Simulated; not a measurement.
**Y (P6_3/mmc) as a conductor: channels at the Fermi level**

Aim: how many channels does Y (P6_3/mmc) offer at the Fermi level, and how does that depend on direction?

Main program and level: unnamed code; plane-wave DFT, PBE, PAW files; ballistic transport by layer matching (Landauer), zero bias.

This is a report of a sequence of runs, with most program output left out.

## 1. The structure

Symmetry: P6_3/mmc, No. 194, hexagonal system. Conventional cell: a = 3.651 Å, b = 3.651 Å, c = 5.747 Å, α = 90.00°, β = 90.00°, γ = 120.00°. Y has 12 Y at 3.56 to 3.65 Å nearest.

## 2. The bulk crystal

A single point of the primitive cell comes first: the pressure and the density of states show where the cell and the Fermi level stand, and the states by energy give velocity sums over the whole Fermi surface.

Input file input.yaml:

```yaml
crystal:
  lattice:
    - [3.6515, 0.0, 0.0]
    - [-1.82575, 3.1622917619, 0.0]
    - [0.0, 0.0, 5.7474]
  atoms:
    - { symbol: "Y", position: [0.3333333333, 0.6666666667, 0.25] }
    - { symbol: "Y", position: [0.6666666667, 0.3333333333, 0.75] }
hamiltonian:
  xc: pbe
scf:
  occupations: { method: fermi_dirac, width: 0.1 }
kpoints:
  mp_grid: { grid: [13, 13, 7] }
output:
  states_by_energy: { minimum_broadening: 0.025 }
  dos: { projected: false, e_range: [-8, 6], de: 0.05 }
  forces: true
  stress: true
  write_potential: true
  write_density: true
  volumetric_format: npy
  elf: true
```

Run with:

```bash
$ dft run input.yaml --threads 8 --pin off --max-ram 14336MiB --backend cpu --events-out ev --progress --plain --runs-dir out
```

Run time: 47 s. Hardware: 8 threads of Arm Neoverse N1, shared host; peak memory 0.91 GiB.

This step gave:

```yaml
free_energy: -7697.3986 eV
energy_at_zero_smearing: -7697.3364 eV
fermi_energy: 9.219 eV
pressure: -0.2808 GPa
```

The density of states has structure finer than the step of the table below, so its rows give means over 0.2 eV, whole bins alone (the curve runs from -8 to 1.15 eV). Peaks (eV: height): -0.65: 3.18, 0.00: 5.54, 0.20: 4.47.

Cut short of the highest computed levels, where the bands run out. Density of states against energy, zero at the Fermi level; means over each step:

energy (eV), density of states (states/eV a cell) and a bar:
```
     -4.8       0.00 
     -4.6       0.02 
     -4.4       0.12 #
     -4.2       0.18 #
     -4.0       0.23 ##
     -3.8       0.28 ##
     -3.6       0.34 ##
     -3.4       0.42 ###
     -3.2       0.45 ###
     -3.0       0.47 ###
     -2.8       0.57 ####
     -2.6       0.67 ####
     -2.4       0.78 #####
     -2.2       0.94 ######
     -2.0       1.17 ########
     -1.8       1.86 ############
     -1.6       1.83 ############
     -1.4       1.91 ############
     -1.2       2.07 #############
     -1.0       2.31 ###############
     -0.8       2.41 ################
     -0.6       2.39 ###############
     -0.4       2.63 #################
     -0.2       3.69 ########################
      0.0       4.66 ##############################
      0.2       3.58 #######################
      0.4       1.76 ###########
      0.6       1.70 ###########
      0.8       1.84 ############
      1.0       3.51 #######################
```

Valence density in the ac plane at fractional y = 0.333, with atoms of Y within 0.2 Å of it. It is the smooth field of the valence electrons, not physical close to the nuclei.

Ten even steps from '_' (0.1 e/Å³) to '@' (3.6 e/Å³), each cell a mean:
```
____________________________
________________......______
______________::==++==::..__
____________::==%%@@@@**--__
____________--**@@@@@@%%==..
____________--##@@@@@@%%==..
____________::++%%@@@@**--..
____________..::++**++--..__
______________..::::::..____
____________________________
____________________________
____________________________
____________________________
____________________________
____________________________
____________________________
____________________________
____________________________
____________________________
____________________________
____________________________
____________________________
```
Columns run along a (3.7 Å), rows up along c (5.7 Å). Atoms in or near the plane, at fractional coordinates: Y at (0.67, 0.75).

Electrostatic potential energy in the ac plane at fractional y = 0.333, with atoms of Y within 0.2 Å of it. With pseudopotentials it is smooth inside the atoms' cores, unlike the true potential.

Values in eV, 22 rows by 14 columns, each cell a mean:
```
 10  11  11  11  10   9   7   5   3   2   3   4   7   8
  9  11  11  11  10   7   4  -1  -8 -11 -10  -4   2   6
  7  10  11  10   9   5  -3 -14 -27 -32 -30 -20  -7   2
  6   9  10   9   7   1 -13 -31 -43 -47 -46 -37 -20  -4
  4   8  10   9   6  -1 -20 -39 -47 -47 -47 -44 -28  -8
  4   8   9   9   6  -2 -21 -40 -47 -47 -47 -45 -29  -9
  5   9  10   9   7   1 -15 -33 -45 -47 -46 -39 -22  -5
  7   9  10  10   8   4  -5 -19 -32 -37 -35 -24 -10   1
  9  10  11  11   9   7   2  -4 -13 -17 -15  -8   0   5
 10  11  11  11  10   9   7   4   2   1   1   3   6   8
 10  11  11  11  10  10   9   8   7   7   7   8   9  10
 10  10  10  10  10  10  10  10  10  10  10  10  10  10
  9   8   7   8   8   9  10  11  11  11  11  11  10  10
  6   5   4   4   6   7   9  10  11  11  11  11  10   8
  4   2   1   1   3   6   8  10  11  11  11  11   9   7
  3   0  -3  -2   1   5   8  10  11  11  11  10   9   6
  3  -1  -3  -2   1   4   8  10  11  11  11  10   9   6
  4   1   0   0   2   5   8  10  11  11  11  11   9   7
  6   4   3   4   5   7   9  10  11  11  11  11  10   8
  8   7   7   7   8   9  10  11  11  11  11  11  10   9
 10   9   9   9   9  10  10  10  10  10  10  10  10  10
 10  11  11  11  10  10  10   9   8   8   8   9   9  10
```
Columns run along a (3.7 Å; values clipped at the 3rd and 97th percentile), rows up along c (5.7 Å). Atoms in or near the plane, at fractional coordinates: Y at (0.67, 0.75).

ELF in the ac plane at fractional y = 0.333, with atoms of Y within 0.2 Å of it. It is the smooth field of the valence electrons, not physical close to the nuclei.

Values, 22 rows by 14 columns, each cell a mean:
```
0.30 0.42 0.49 0.46 0.35 0.21 0.13 0.14 0.18 0.22 0.20 0.15 0.13 0.17
0.20 0.36 0.48 0.42 0.26 0.14 0.16 0.30 0.49 0.57 0.54 0.38 0.20 0.12
0.14 0.27 0.40 0.33 0.18 0.14 0.34 0.63 0.79 0.82 0.81 0.71 0.46 0.19
0.12 0.18 0.29 0.23 0.13 0.22 0.60 0.81 0.83 0.79 0.81 0.84 0.72 0.37
0.13 0.15 0.24 0.19 0.12 0.30 0.72 0.84 0.73 0.55 0.64 0.83 0.80 0.49
0.14 0.14 0.24 0.18 0.12 0.31 0.73 0.84 0.71 0.50 0.60 0.82 0.81 0.51
0.12 0.17 0.28 0.22 0.13 0.24 0.63 0.82 0.82 0.75 0.79 0.84 0.74 0.40
0.13 0.24 0.37 0.30 0.16 0.15 0.41 0.69 0.82 0.84 0.84 0.77 0.53 0.23
0.18 0.34 0.46 0.40 0.23 0.13 0.19 0.39 0.60 0.68 0.65 0.48 0.26 0.13
0.28 0.42 0.49 0.46 0.34 0.19 0.13 0.15 0.22 0.27 0.25 0.17 0.13 0.15
0.34 0.38 0.40 0.39 0.35 0.29 0.22 0.18 0.17 0.17 0.17 0.18 0.20 0.26
0.27 0.25 0.24 0.25 0.26 0.29 0.32 0.34 0.35 0.36 0.36 0.35 0.34 0.31
0.16 0.14 0.14 0.14 0.16 0.21 0.33 0.45 0.55 0.59 0.58 0.50 0.38 0.25
0.12 0.13 0.15 0.14 0.13 0.15 0.26 0.44 0.62 0.69 0.67 0.52 0.32 0.17
0.13 0.19 0.25 0.23 0.17 0.13 0.21 0.39 0.61 0.70 0.67 0.49 0.26 0.14
0.16 0.27 0.35 0.32 0.23 0.15 0.18 0.35 0.59 0.70 0.67 0.45 0.22 0.13
0.17 0.28 0.36 0.33 0.23 0.15 0.18 0.35 0.59 0.70 0.66 0.45 0.22 0.12
0.14 0.22 0.28 0.26 0.19 0.14 0.20 0.38 0.60 0.70 0.67 0.48 0.25 0.13
0.12 0.14 0.17 0.16 0.13 0.14 0.24 0.43 0.62 0.70 0.67 0.52 0.30 0.16
0.15 0.13 0.13 0.13 0.14 0.20 0.32 0.46 0.58 0.62 0.61 0.52 0.37 0.24
0.24 0.22 0.20 0.21 0.23 0.27 0.34 0.38 0.42 0.43 0.43 0.40 0.36 0.30
0.33 0.35 0.36 0.36 0.34 0.30 0.25 0.22 0.21 0.20 0.20 0.21 0.24 0.28
```
Columns run along a (3.7 Å), rows up along c (5.7 Å). Atoms in or near the plane, at fractional coordinates: Y at (0.67, 0.75).

The pressure of -0.28 GPa shows that this functional would shrink the cell, by an amount that the stiffness sets; the lattice is kept as given.

## 3. Current along the normal of (001)

The cell is set up so that its first two vectors span the (001) plane. A perfect crystal passes every channel, so the count of right-moving states at the Fermi level is the result. The mesh across the current, 24×24, is finer than the density's, because channels open and close sharply across the zone. Energies from -0.27 to 0.27 eV in steps of 0.036 eV cover the slope of the Fermi function at 300 K, so the program can form a conductance.

input.yaml, the sections that differ from step 2:

```yaml
crystal:
  lattice:
    - [3.6515, 0.0, 0.0]
    - [-1.82575, 3.1622917619, 0.0]
    - [0.0, 0.0, 5.7474]
  atoms:
    - { symbol: "Y", position: [0.6666666667, 0.3333333333, 0.25] }
    - { symbol: "Y", position: [0.3333333333, 0.6666666667, 0.75] }
output:
  transmission:
    leads: [[0, 0]]
    kmesh: [24, 24]
    e_range: [-0.27, 0.27]
    de: 0.036
# hamiltonian, scf, kpoints: as in step 2
```

It took 44 s on 8 threads; peak memory 0.46 GiB.

This step gave:

* cell area: 11.55 Å²
* ballistic conductance of the lead: 9.44e14 S/m²
* estimated errors of the lead's conductance: 0, 4.1, 0.3 % (band edges, k-mesh, distance from neutral)
* lead conductance per cell: 1.407 G₀

Per spin. Table of open channels, zone mean, lead by energy, zero at the Fermi level:

```tsv
energy (eV)	open channels, zone mean, lead
-0.270	0.974
-0.234	1.04
-0.198	1.17
-0.162	1.26
-0.126	1.29
-0.090	1.28
-0.054	1.34
-0.018	1.42
0.018	1.42
0.054	1.49
0.090	1.52
0.126	1.46
0.162	1.31
0.198	1.12
0.234	0.844
0.270	0.531
```

Open channels over k1 and k2. At -0.0180 eV from the Fermi level (the log's summary may quote the solved energy on the other side of it).

Ten even steps from '0' (0.00) to '9' (2.00):
```
999999999999999999999999
999999999999999999999999
999555599555599999900999
999555555555559999900099
999555555555555999990099
999555599999555599999999
999955990000995599999999
999955900000009559999999
999555900000000955599999
999555900000000095559999
999555900000000009555999
999555590000000009555599
999955590000000000955599
999995559000000000955599
999999555900000000955599
999999995590000000955999
999999999559900009955999
999999999555599999555599
999009999955555555555599
999000999995555555555599
999900999999555599555599
999999999999999999999999
999999999999999999999999
999999999999999999999999
```
Columns: k1 (b1) from -0.5 to 0.458; rows upwards: k2 (b2) from -0.5 to 0.458.

K parallel (0, 0); listed up to 1.5 Å⁻¹. The Im kz of the slowest decaying states by energy, zero at the Fermi level:

```tsv
energy (eV)	decay 1 (Å⁻¹)	decay 2 (Å⁻¹)	decay 3 (Å⁻¹)
-0.270	0.312	0.731	1.26
-0.234	0.308	0.725	1.26
-0.198	0.304	0.718	1.25
-0.162	0.300	0.712	1.25
-0.126	0.295	0.706	1.25
-0.090	0.290	0.699	1.24
-0.054	0.285	0.693	1.24
-0.018	0.280	0.686	1.23
0.018	0.274	0.679	1.23
0.054	0.268	0.672	1.23
0.090	0.262	0.665	1.22
0.126	0.255	0.658	1.22
0.162	0.248	0.651	1.22
0.198	0.240	0.644	1.21
0.234	0.232	0.637	1.21
0.270	0.223	0.629	1.21
```

The program's largest error estimate for it is 4.1 %, from the k-mesh.

By hand: G/A = G0 N/A = 7.748×10⁻⁵ S × 1.407 / 11.55×10⁻²⁰ m² = 0.944×10¹⁵ S/m², with N the thermal mean of the channels per spin.

## 4. Current along the normal of (100)

The cell is set up so that its first two vectors span the (100) plane. A perfect crystal passes every channel, so the count of right-moving states at the Fermi level is the result.

System of this step: Y. Symmetry: P6_3/mmc, No. 194, hexagonal system. The conventional cell has a = 3.651 Å, b = 3.651 Å, c = 5.747 Å, α = 90.00°, β = 90.00°, γ = 120.00°. Nearest to Y lie 12 Y at 3.56 to 3.65 Å. built on the (1 0 0) plane.

Input file input.yaml:

```yaml
crystal:
  lattice:
    - [3.6515, 0.0, 0.0]
    - [0.0, 5.7474, 0.0]
    - [0.0, 0.0, 6.3245835238]
  atoms:
    - { symbol: "Y", position: [0.5, 0.75, 0.1666666667] }
    - { symbol: "Y", position: [0.0, 0.25, 0.3333333333] }
    - { symbol: "Y", position: [0.0, 0.75, 0.6666666667] }
    - { symbol: "Y", position: [0.5, 0.25, 0.8333333333] }
hamiltonian:
  xc: pbe
scf:
  occupations: { method: fermi_dirac, width: 0.1 }
kpoints:
  mp_grid: { grid: [11, 7, 7] }
output:
  transmission:
    leads: [[0, 0]]
    kmesh: [20, 14]
    e_range: [-0.27, 0.27]
    de: 0.036
```

Wall time 8.3 min (8 threads); peak memory 0.95 GiB; 41 min of CPU time.

This step gave:

```yaml
free_energy: -15394.7972 eV
energy_at_zero_smearing: -15394.6728 eV
cell_area: 20.99 Å²
ballistic_conductance_of_the_lead: 5.57e14 S/m²
estimated_errors_of_the_lead_s_conductance: 0, 9.6, 0.2 % (band edges, k-mesh, distance from neutral)
lead_conductance_per_cell: 1.507 G₀
```

Per spin. The open channels, zone mean, lead by energy, zero at the Fermi level:

```tsv
energy (eV)	open channels, zone mean, lead
-0.270	1.15
-0.234	1.25
-0.198	1.25
-0.162	1.55
-0.126	1.50
-0.090	1.5
-0.054	1.41
-0.018	1.51
0.018	1.56
0.054	1.56
0.090	1.59
0.126	1.57
0.162	1.64
0.198	1.53
0.234	1.41
0.270	1.26
```

Open channels over k1 and k2. At -0.0180 eV from the Fermi level (the log's summary may quote the solved energy on the other side of it).

Ten even steps from '_' (0.00) to '@' (4.00):
```
++####@@++++______++::++______++++@@####
__::::::++++::::::::::::::::::++++::::::
++##::::::##@@++++++++++++++@@##::::::##
__++++::::::++++++++++++++++++::::::++++
____++::::::++++++++++++++++++::::::++__
____++::::++++++++++++++++++++++::::++__
____++::::++++++++++++++++++++++::::++__
____++::::++++++++++++++++++++++::::++__
____++::::::++++++++++++++++++::::::++__
__++++::::::++++++++++++++++++::::::++++
++##::::::##@@++++++++++++++@@##::::::##
__::::::++++::::::::::::::::::++++::::::
++####@@++++______++::++______++++@@####
____++++++______________________++++++__
```
Columns: k1 (b1) from -0.5 to 0.45; rows upwards: k2 (b2) from -0.5 to 0.429.

K parallel (0, 0); listed up to 1.5 Å⁻¹. The Im kz of the slowest decaying states by energy, zero at the Fermi level:

```tsv
energy (eV)	decay 1 (Å⁻¹)	decay 2 (Å⁻¹)	decay 3 (Å⁻¹)	decay 4 (Å⁻¹)
-0.270	0.191	0.214	0.416	0.619
-0.234	0.193	0.193	0.412	0.614
-0.198	0.166	0.194	0.409	0.609
-0.162	0.129	0.195	0.405	0.603
-0.126	0.0699	0.196	0.403	0.598
-0.090	0.197	0.401	0.593	0.687
-0.054	0.197	0.399	0.587	0.682
-0.018	0.198	0.398	0.581	0.677
0.018	0.198	0.396	0.576	0.672
0.054	0.199	0.395	0.570	0.668
0.090	0.201	0.395	0.564	0.663
0.126	0.204	0.394	0.558	0.658
0.162	0.207	0.394	0.552	0.653
0.198	0.211	0.393	0.546	0.648
0.234	0.215	0.393	0.540	0.643
0.270	0.218	0.393	0.534	0.637
```

The ballistic conductance of the lead is 5.6e14 S/m², 41 % under the 9.4e14 S/m² of the last finished run.

## 5. Current along the normal of (110)

The cell is set up so that its first two vectors span the (110) plane. A perfect crystal passes every channel, so the count of right-moving states at the Fermi level is the result.

This run holds the same structure in another cell (a 3.651 → 5.747 Å, b 5.747 → 6.325 Å, c 6.325 → 3.651 Å).

Input file input.yaml:

```yaml
crystal:
  lattice:
    - [5.7474, 0.0, 0.0]
    - [0.0, 6.3245835238, 0.0]
    - [0.0, 0.0, 3.6515]
  atoms:
    - { symbol: "Y", position: [0.25, 0.3333333333, 0.0] }
    - { symbol: "Y", position: [0.75, 0.6666666667, 0.0] }
    - { symbol: "Y", position: [0.75, 0.1666666667, 0.5] }
    - { symbol: "Y", position: [0.25, 0.8333333333, 0.5] }
hamiltonian:
  xc: pbe
scf:
  occupations: { method: fermi_dirac, width: 0.1 }
kpoints:
  mp_grid: { grid: [7, 7, 11] }
output:
  transmission:
    leads: [[0, 0]]
    kmesh: [14, 12]
    e_range: [-0.27, 0.27]
    de: 0.036
```

The job ended after 12 min (8 threads; peak memory 1.8 GiB; 86 min of CPU time).

This step gave:

- cell area: 36.35 Å²
- ballistic conductance of the lead: 5.56e14 S/m²
- estimated errors of the lead's conductance: 0, 11.1, 0.2 % (band edges, k-mesh, distance from neutral)
- lead conductance per cell: 2.611 G₀

Per spin. Table of open channels, zone mean, lead by energy, zero at the Fermi level:

```tsv
energy (eV)	open channels, zone mean, lead
-0.270	2.08
-0.234	2.17
-0.198	2.15
-0.162	2.58
-0.126	2.67
-0.090	2.51
-0.054	2.54
-0.018	2.56
0.018	2.69
0.054	2.54
0.090	2.61
0.126	2.82
0.162	2.87
0.198	2.68
0.234	2.48
0.270	2.12
```

Open channels over k1 and k2. At -0.0180 eV from the Fermi level (the log's summary may quote the solved energy on the other side of it).

Ten even steps from '0' (0.00) to '9' (5.00):
```
04268666668624
04696666666964
02266666666622
06666444446666
89644444444469
89984444444899
89644444444469
06666444446666
02266666666622
04696666666964
04268666668624
04444444444444
```
Columns: k1 (b1) from -0.5 to 0.429; rows upwards: k2 (b2) from -0.5 to 0.417.

K parallel (0, 0); listed up to 1.5 Å⁻¹. Table of Im kz of the slowest decaying states by energy, zero at the Fermi level:

```tsv
energy (eV)	decay 1 (Å⁻¹)	decay 2 (Å⁻¹)	decay 3 (Å⁻¹)	decay 4 (Å⁻¹)
-0.270	0.138	0.161	0.352	0.502
-0.234	0.166	0.172	0.356	0.496
-0.198	0.181	0.188	0.358	0.490
-0.162	0.190	0.206	0.360	0.486
-0.126	0.198	0.221	0.361	0.482
-0.090	0.0965	0.205	0.233	0.362
-0.054	0.155	0.212	0.242	0.362
-0.018	0.195	0.218	0.250	0.361
0.018	0.224	0.227	0.257	0.360
0.054	0.230	0.253	0.262	0.359
0.090	0.235	0.267	0.276	0.357
0.126	0.240	0.270	0.297	0.354
0.162	0.244	0.273	0.315	0.352
0.198	0.249	0.275	0.332	0.349
0.234	0.253	0.276	0.345	0.347
0.270	0.257	0.277	0.341	0.361
```

The ballistic conductance of the lead is 5.6e14 S/m², 0.0018 % under the 5.6e14 S/m² of the last finished run, within the error estimates, leads' steps apart, of 9.6 and 11 %.

## 6. Figures of merit

This step: plane-wave DFT, PBE, PAW files; ballistic transport by layer matching (Landauer), zero bias; Drude sums at 300 K from the states by energy.

This step gave:

* neutral level: 0.004118 eV from the run's Fermi level
* DOS at the Fermi level: 3.984 states/eV a cell
* DOS at the Fermi level per atom: 1.992 states/eV an atom
* plasma energies: 3.234, 3.234, 4.824 eV
* r.m.s. Fermi speed: 306430 m/s
* resistivity × relaxation time, principal values: 2.10e-21, 4.68e-21, 4.68e-21 Ω m s
* resistivity × relaxation time: 3.32e-21 Ω m s

Conductivity over relaxation time, 300 K, Cartesian axes of the cell (S/(m s)):

```
213774000000000000000                   634                  -981
                  634 213774000000000000000                 -2252
                 -981                 -2252 475606000000000000000
```

Density of states, thermal kernel of 300 K against energy, zero at the neutral level; read off at these points:

```tsv
energy (eV)	density of states, thermal kernel of 300 K (states/eV a cell)
-1.50	1.84
-1.40	1.82
-1.35	1.82
-1.25	1.88
-1.20	1.99
-1.10	2.23
-1.00	2.21
-0.95	2.21
-0.85	2.27
-0.75	2.63
-0.70	3.01
-0.60	2.45
-0.55	2.34
-0.45	2.71
-0.35	2.92
-0.30	3.10
-0.20	3.74
-0.10	3.94
-0.05	3.91
0.00	3.98
0.05	4.20
0.10	4.50
0.15	4.59
0.20	4.16
0.30	2.34
0.35	2.03
0.45	1.79
0.55	1.67
0.60	1.66
0.70	1.66
0.75	1.72
0.85	2.07
0.95	2.95
1.00	3.66
1.10	4.63
1.20	4.71
1.25	4.70
1.35	4.74
1.40	4.63
1.50	3.96
```

Squared plasma energy against chemical potential, zero at the neutral level:

```tsv
chemical potential (eV)	xx = yy (eV²)	zz (eV²)
-1.50	15.7	18.9
-1.40	15.2	18.6
-1.30	14.5	18.0
-1.20	13.9	16.8
-1.10	13.7	14.8
-1.00	13.2	12.4
-0.90	12.0	9.44
-0.80	10.00	6.57
-0.65	7.06	5.81
-0.55	5.88	6.34
-0.45	5.18	8.40
-0.35	5.98	11.7
-0.25	7.95	15.3
-0.15	9.64	19.6
-0.05	10.4	22.6
0.00	10.5	23.3
0.05	10.5	23.0
0.15	10.4	18.3
0.25	9.46	10.4
0.35	9.25	7.79
0.45	10.0	9.10
0.55	10.5	10.0
0.65	10.8	10.8
0.80	11.5	11.7
0.90	12.3	12.5
1.00	13.9	13.8
1.10	16.0	16.3
1.20	16.7	19.2
1.30	15.3	20.7
1.40	12.3	20.4
1.50	10.3	18.2
```

The last column is rho x lambda for a spherical Fermi surface alone. Sharvin, by row:

```tsv
run	G per area (S/m²)	0.75 / (G per area) (Ω m²)
hkl001	9.44e14	7.94e-16
hkl100	5.57e14	1.35e-15
hkl110	5.56e14	1.35e-15
```

[end of part 1 of 2]

[Logs are printed without paths, hosts, clocks, repeated set-up lines and the standing remarks that a program may print on its own settings, such as how far it seeks lower states.]

[Hosts, paths, dates, database ids (printed as entryN), source tags and the programs' standing remarks are cut or masked in the printed files.]
